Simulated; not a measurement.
# Charge state −3 of V_Si in ThSiO4 (I4_1/amd), part 2 of 2

How does the lattice of ThSiO4 (I4_1/amd) respond to V_Si at charge −3, and which states lie at the filling edge? The model is a cell of 48 host atoms with 1 Si taken out.

Plane-wave PAW DFT, PBEsol; relaxation and single points of a defect supercell at fixed charge in a uniform background.

So far: The structure; Relaxation, PBEsol.

## Step 3: Single point on the relaxed structure

Level of this step: plane-wave PAW DFT, PBEsol; single point of a charged defect supercell on the structure relaxed with PBEsol.

This run also reports how far each state near the gap is spread, and the spin density at the nuclei.

Input file qm3_M1.point/input.yaml:

```yaml
crystal:
  checkpoint: "../qm3_M1.relax.run"
  host: checkpoint
total_charge: -3
basis:
  ecutwfc: 420
  xc_grid: 2
hamiltonian:
  xc: pbesol
kpoints:
  mp_grid: { grid: [1, 1, 1] }
magnetization:
  spin_polarized: true
  initial_magnetization: 1
  spin_locking: { lock_magnetization: hard }
scf:
  occupations: { method: fermi_dirac, width: 0.01 }
  max_iter: 80
output:
  forces: true
  eigenvalues: true
  charged_corrections:
    epsilon: [3.7, 3.7, 3.93]
    static_epsilon: [13.47, 13.47, 11.97]
    defect_position: [0.5, 0.5, 0.5]
  eigenstates: { localisation: true }
  populations: true
  efg: {}
  band_densities: [{ bands: [v1, v1] }, { bands: [c1, c1] }]
  write_density: true
  write_potential: true
  volumetric_format: npy
checkpoint:
  read: "../qm3_M1.relax.run"
  write: "../qm3_M1.point.run"
  compress: false
  write_wavefunctions: false
  write_every: 100000
```

Run with:

```bash
> dft run input.yaml --threads 4 --pin off --max-ram 7536MiB --backend cpu --events-out ev --progress --plain --runs-dir out
```

Numbers of over 12 decimals in the logs are rounded to 6 here.

Log:

```text
[...]
crystal.checkpoint: the structure is that of <dir>, a `relax` run, at its step 9: its result, under pbesol at a charge of -3 e; 47 atoms read, 0 with a starting moment; crystal.structure_sha256 for this input is
Th: projections on atomic orbitals take those of the free atom [Xe 4f14 5d10] 5f0 6s2 6p6 6d2 7s2, of charge +0.00 (hamiltonian.pseudopotentials.projection_atoms); [...]
Th: output.efg is read without spin–orbit coupling, which moves field gradients at and beside such atoms by some per cent and up to a factor of two; PAW files take it under magnetization.noncollinear and magnetization.spin_orbit
[...]
Crystal: 47 atoms, lattice volume = 640.664 Å³
Basis set: ecut = 420 eV, 12505 PW (Γ), exchange–correlation on 128×128×144 points (8 copies of the dense FFT grid, shifted against one another)
Bands: 207, of which v1, the nominal top of the filled ones, is band 160 counted from 1 (159 counted from 0)
Symmetry: 1 space group operations
[...]
k-points: 1
[...]
Stability of the state it starts from, as read at its close in the collinear treatment: not read negative (Ritz values of 1 − χ₀K, real part plus size of imaginary part, from 1.1 to 1.1, by its mixing steps under no symmetry); [...]
Starting moments: Σ|m| = 1 μB on 47 of 47 sites; this step starts from the density that it was given
[...]
iter 1 solved again at ethr=5.41e-8 eV; its pass at ethr=3.10e-3 eV (dr2=1.73e-4 eV) is discarded
[...]
SCF iter   9: F=-126790.382722 eV  HF=-126790.382722 eV  |F-HF|=1.60e-10  |Δ(HF+E_count)|=   4.02e-9  Δρ=1.85e-7 (↑1.24e-7 ↓1.85e-7)  dr2=5.52e-10  dr2_m=4.08e-11  M=1.000 μB ∫|m|=1.111 μB  ethr=4.36e-12  ⟨swp⟩=8.0  Hψ=2187  notcnv=0
SCF 1 converged in 9 iterations: F = -126790.382722 eV  dr2 = 5.52e-10
[...]
SCF converged after 9 iterations
[...]
Magnetization: 1.0000 μB (160.0000 up, 159.0000 down)
Absolute magnetization: 1.1167 μB (∫|ρ↑−ρ↓|, with the PAW one-centre terms)
[...]
Per-site moments (μB) at R_I (Å): [(0.00012765, 0.963114), (-0.000597011, 0.921776), (3.804247476556704e-5, 0.963749), [... 44 left out ...]
Free energy (F): -126790.382722 eV
[...]
Internal energy: -126790.377401 eV  (E = F + TS)
E sigma→0 (E₀):  -126790.380061 eV
Entropy (-TS):   -0.005321 eV (-0.113 meV/atom)
Fermi energy:    7.926351 (↑ 9.999527, ↓ 7.926351) eV
[...]
--- Forces (eV/Å), atoms counted from 1 ---
  atom   1  Th     0.00161263    -0.00087889     0.00206909
  atom   2  Th    -0.00140334    -0.00068633    -0.00099347
  [... 1 atom left out ...]
  atom   4  Th     0.00192087     0.00117794    -0.00380680
  [... 12 atoms left out ...]
  atom  17  O     -0.00337593     0.01556378     0.00407567
  [... 5 atoms left out ...]
  atom  23  O      0.00096949     0.00173388     0.00211086
  [... 2 atoms left out ...]
  atom  26  O     -0.00064480    -0.00112177     0.00065375
  [... 3 atoms left out ...]
  atom  30  O     -0.00082115    -0.01484738     0.00234498
  [... 2 atoms left out ...]
  atom  33  O     -0.01565489    -0.00004637    -0.00205795
  [... 3 atoms left out ...]
  atom  37  O     -0.00050811    -0.00027050    -0.00113064
  [... 2 atoms left out ...]
  atom  40  O      0.00079096    -0.00027126    -0.00059337
  [... 5 atoms left out ...]
  atom  46  O      0.01523528     0.00229588    -0.00214818
  [... 1 atom left out ...]
  max |Σ_I F_I| component: 1.42e-5 eV/Å
--- PAW observables at the nuclei: V_zz in 10²¹ V/m², potentials from the cell's mean, atoms counted from 1 ---
  [... 2 lines on atoms farther from the defect left out ...]
  atom   2  Th V_zz =   -20.842239   η = 0.7318   by run symmetry: allowed
            electrostatic potential = -20415.201566 V   contact ρ = 31035303.375703 e/Å³   contact ρ_s (e/Å³): all electrons -0.597393, valence -0.596963
  [... 2 lines on atoms farther from the defect left out ...]
  atom   4  Th V_zz =   -20.848337   η = 0.7291   by run symmetry: allowed
[...]
atom  17  O  V_zz =    +3.318301   η = 0.5794   by run symmetry: allowed
[...]
atom  23  O  V_zz =    +4.443011   η = 0.1464   by run symmetry: allowed
[...]
atom  26  O  V_zz =    +4.445091   η = 0.1459   by run symmetry: allowed
[...]
atom  30  O  V_zz =    +3.308864   η = 0.5836   by run symmetry: allowed
[...]
atom  33  O  V_zz =    +3.293154   η = 0.5874   by run symmetry: allowed
[...]
atom  37  O  V_zz =    +4.441119   η = 0.1483   by run symmetry: allowed
[...]
atom  40  O  V_zz =    +4.442680   η = 0.1476   by run symmetry: allowed
[...]
atom  46  O  V_zz =    +3.286965   η = 0.5888   by run symmetry: allowed
[...]
F Makov-Payne    = n/a  (the rows are of the electrons' constant alone; dft place-levels tells what screens the charge)
[...]
--- Band table (eV) ---
[...]
--- Löwdin populations: 47 sites ---
  site symbol       q [e]    m [muB]
     0     Th     10.8940    -0.0001
     1     Th     10.9553    -0.0117
  [... 1 atom left out ...]
     3     Th     10.9552    -0.0117
  [... 12 atoms left out ...]
    16      O      6.4158     0.1674
  [... 5 atoms left out ...]
    22      O      6.6546     0.0168
  [... 2 atoms left out ...]
    25      O      6.6546     0.0168
  [... 3 atoms left out ...]
    29      O      6.4159     0.1669
  [... 2 atoms left out ...]
    32      O      6.4159     0.1663
  [... 3 atoms left out ...]
    36      O      6.6546     0.0169
  [... 2 atoms left out ...]
    39      O      6.6546     0.0168
  [... 5 atoms left out ...]
    45      O      6.4160     0.1661
  [... 1 atom left out ...]
  spilling = 0.007152 (of n_electrons = 319.000000)
--- Band densities, each state counted as filled ---
  window                                       electrons  max residual (eV)  cut levels
  bands: [v1, v1]                    1.000000 + 1.000000             3.1e-8           0
  bands: [c1, c1]                    1.000000 + 1.000000             4.9e-5           0
```

Elapsed: 18 s, on 4 threads of Arm Neoverse V2, shared host; peak memory 1.1 GiB.

From eigenstates.tsv, first k-point; energies on the run's zero. The participation number counts the atoms that a state is spread over, of 47; bands count from 0.

```tsv
spin	band	energy (eV)	occupation	participation	largest share on	share
down	153	7.268	1.00	12.3	O30	0.14
down	154	7.285	1.00	11.5	O46	0.14
down	155	7.291	1.00	12.1	O33	0.14
down	156	7.582	1.00	9.9	O30	0.16
down	157	7.645	1.00	12.8	O46	0.13
down	158	7.901	0.93	10.5	O33	0.15
down	159	7.952	0.07	10.3	O17	0.15
down	160	12.346	0.00	10.4	Th3	0.21
down	161	12.478	0.00	4.7	Th3	0.37
down	162	12.539	0.00	4.3	Th1	0.38
down	163	12.599	0.00	3.0	Th3	0.49
up	154	7.163	1.00	8.4	O46	0.22
up	155	7.210	1.00	21.3	O30	0.09
up	156	7.495	1.00	10.3	O30	0.16
up	157	7.531	1.00	13.4	O46	0.13
up	158	7.643	1.00	13.5	O30	0.14
up	159	7.653	1.00	13.7	O33	0.13
up	160	12.343	0.00	10.5	Th3	0.21
up	161	12.476	0.00	4.7	Th3	0.37
up	162	12.537	0.00	4.3	Th1	0.38
up	163	12.598	0.00	3.0	Th3	0.49
up	164	12.611	0.00	5.5	Th1	0.32
```

Under PBEsol at the zone centre alone, the highest filled state is spin down, spread over 11 of 47 atoms, and the lowest empty one, 0.05 eV above it, is spin down, spread over 10 of 47 atoms.

Valence electrons by atom (Löwdin), nearest atoms first, with the excess over far atoms of the same element, which can also hold differences between inequivalent host sites (the log counts sites from 0):

```tsv
atom	distance from the centre (Å)	electrons	excess
O33	1.93	6.416	-0.257
O17	1.94	6.416	-0.257
O46	1.94	6.416	-0.257
O30	1.95	6.416	-0.257
Th2	2.99	10.955	0.008
Th4	3.00	10.955	0.008
O40	3.46	6.655	-0.018
O37	3.46	6.655	-0.018
```

The largest moments in the atoms' spheres: O17 0.15, O30 0.15, O33 0.15, O46 0.15, O28 0.03, O19 0.03 μB.

Contact couplings A = (2/3) μ0 ge μB gN μN ρs / (2S h), for each element's most abundant magnetic isotope:

```tsv
atom	isotope	distance from the centre (Å)	contact spin density (e/Å³)	A (MHz)
Th6	229Th	3.88	1.51	32.2
Th8	229Th	3.89	1.50	32.0
Th5	229Th	3.88	1.50	32.0
Th7	229Th	3.89	1.49	31.9
Th4	229Th	3.00	-0.600	-12.8
Th2	229Th	2.99	-0.597	-12.8
Si9	29Si	6.30	-0.0652	8.6
O17	17O	1.94	0.0712	-6.4
O30	17O	1.95	0.0710	-6.4
O33	17O	1.93	0.0707	-6.4
```

Spin density in the ac plane at fractional y = 0.500, through the centre, with atoms of Th and O within 0.45 Å of it.

Ten even steps from '_' (0.00 e/Å³) to '@' (0.32 e/Å³), each cell a mean:
```
______________________________________________________
______________________________________________________
______________________________________________________
______________________________________________________
______________________________________________________
______________________________________________________
______________________________________________________
______________________________________________________
______________________________________________________
______________________________________________________
____________..::++..__________________________________
____________==##@@**..________________________________
____________..++==::..________________________________
________________..____________________________________
__________________________________....________________
__________________________________--@@++______________
____________________________________==**..____________
______________________________________####..__________
______________________________________..--::__________
______________________________________________________
______________________________________________________
______________________________________________________
______________________________________________________
______________________________________________________
```
Columns run along a (9.5 Å), rows up along c (10.1 Å). Atoms in or near the plane, at fractional coordinates: Th at (0.50, 0.00), O at (0.87, 0.46), O at (0.71, 0.30), O at (0.29, 0.50), O at (0.14, 0.87).

Electrostatic potential energy in the ac plane at fractional y = 0.500, through the centre, with atoms of Th and O within 0.45 Å of it. With pseudopotentials it is smooth inside the atoms' cores, unlike the true potential.

Values in eV, 13 rows by 16 columns, each cell a mean:
```
  8   5   4   8  12  11   0 -30 -40 -38  -3   7  -5   6   6   6
 11 -19 -21   4  11  13  12   6  -8 -12   1  10  11  11  12  12
 13   6 -11   4  12  14  14  13  12  10  10  12  13  14  14  14
 14  13  13  13  13  14  15  15  15  14  13  12  12  12  13  14
 13  12  13  13  13  14  15  16  16  15  14  12   8   7  10  13
  9   7   9   2 -14   6  15  16  16  16  15  13   9  -1   5   9
  5  -5  -7  -1 -28 -27  11  16  16  16  15  14  11 -19 -23   5
  8  -4 -18  -9   4   2  13  16  16  15  12  13  13   9  -6   5
 13   9   2  -1   5  11  14  15  16  15 -13 -24   4  13  13  13
 14  13  11   0   7  11  12  14  15  15   6 -25 -16  12  12  13
 14  14  13   7   5   9   7   8  11  13  12   8   2   4   9  12
 12  13  13  13  11   4 -15 -22  -8   7  11   8  -4 -16  -6   7
  9  10  10  12  12   6 -25 -40 -39 -19   7   9   4  -7 -11   1
```
Columns run along a (9.5 Å; values clipped at the 3rd and 97th percentile), rows up along c (10.1 Å). Atoms in or near the plane, at fractional coordinates: Th at (0.50, 0.00), O at (0.87, 0.46), O at (0.71, 0.30), O at (0.29, 0.50), O at (0.14, 0.87).

Valence density in the ac plane at fractional y = 0.500, through the centre, with atoms of Th and O within 0.45 Å of it. It is the smooth field of the valence electrons, not physical close to the nuclei.

Ten steps, logarithmic in the rise over the least value, from '_' (0.0 e/Å³) to '@' (6.9 e/Å³), each cell a mean:
```
--------::::::::------++**++++****==--++****++--------
--++**++==--::::--------++********==--==++**++==::::::
--**##%%##++--::::----::::==++++++==::::--====--::....
::==##@@%%**==::..::::......::------::....::::::....__
__::++####**==::..__________..::::----::........______
____::--====--::______________..::------::..__________
______..::::::..________________..::----::..__________
..______........__________________..::::::::..........
::......::::::::..__________________....::::::::..::::
--::::::--==++++==::__________________..::--==--::::::
------::--++##%%%%++::________________..--++****==----
--========++##@@@@%%++::______________..::++##%%##++--
----++++++==++%%@@%%**--..______________..==**%%%%##==
----==++**++==++****++--..____..::::::....::==**####++
::::--==++++==--------::..____..--++++==::..::--======
....::--======--........______..==##%%%%**--......::::
____..--======--..____________..--**@@@@%%**--..______
____..::==**++==::..____________..==##@@@@##==::______
______..==******==::..____________..==******==::..____
..______::==++++==--::::....________..--======--::....
::..______::--====--======--::..____..::--==++==----::
--::..______..::::--++******++--......::--==++++++==--
--::::..____......--++********++--::::----==++++++==--
--::::::......::::::==****==++**++----==++==========--
```
Columns run along a (9.5 Å), rows up along c (10.1 Å). Atoms in or near the plane, at fractional coordinates: Th at (0.50, 0.00), O at (0.87, 0.46), O at (0.71, 0.30), O at (0.29, 0.50), O at (0.14, 0.87).

From the caveats of place-levels on the PBEsol run of this state at the zone centre alone, each cut to its opening words:

- charge −3 (1 μB): it parts from the run at its places by a charge that spreads by about 3.2 Å along one vector (1.4 Å or more is wide), by its potential at epsilon [3.7, 3.7, [...]
- charge −3 (1 μB): its only k-point is the zone centre, where a defect's energies can be off by tenths of an eV or more
- charge −3 (1 μB): its alignment with the host at atomic sites is doubtful: the cell is too small to show whether the defect's potential has decayed: take a larger one
- charge −3 (1 μB): flagged: stability check not made

## Step 4: Summary of results

```
charge                                                                 : −3
total moment                                                           : 1.00 μB, locked in the input
energy gained in the first finished relaxation of this state as set up : 4.57 eV, from the randomly displaced start
largest displacement from the ideal sites                              : 0.31 Å
atoms nearest to the centre                                            : O 1.93, O 1.94, O 1.94, O 1.95, Th 2.99, Th 3.00 Å
highest filled state at the first k-point                              : spin down, spread over 11 of 47 atoms
lowest empty state at the first k-point                                : 0.05 eV above it, spin down, spread over 10 of 47 atoms
largest moment in an atom's sphere                                     : 0.15 μB on O17; 3 others come within a tenth of that
```

At charge −3 the cell relaxes by 4.57 eV from its start (a figure that depends in part on that start) in its first finished relaxation; after the last one (PBEsol) atoms stand up to 0.31 Å from the ideal sites; at the first k-point the highest filled state is spread over 11 of 47 atoms and the lowest empty one lies 0.05 eV above it. place-levels (PBEsol) holds charge −3 at 1 μB, and puts (−2/−3) at 1.05 eV and (−3/−4) at 1.14 eV above the valence top, with a gap of 4.98 eV. The energy fell by 4.570 eV from the randomly displaced start; against the sites as typed, O33 ends farthest off, by 0.31 Å, once the mean shift is taken out. Against a neutral run at the same places, place-levels reads the difference in charge as wide (3.18 Å where it is widest against the cell, wide from 1.36 Å); the carrier so read can be that of either run. What this leaves open: sampling at the zone centre alone can move energies of charged and open-shell states by tenths of an eV or more in cells of this size; PBEsol makes the gap too small and tends to spread out bound carriers; spin–orbit coupling, which can matter with heavy atoms, is left out.

[Logs are printed without paths, hosts, clocks, repeated set-up lines and the standing remarks that a program may print on its own settings, such as how far it seeks lower states.]

[Hosts, paths, dates, database ids (printed as entryN), source tags and the programs' standing remarks are cut or masked in the printed files.]

[A defect's name tells the site on which it was built; relaxed atoms can leave that site.]

[For some hosts the program warned that the k-mesh of the response run may be too coarse for force constants and the static dielectric constant; such warnings are not shown here.]
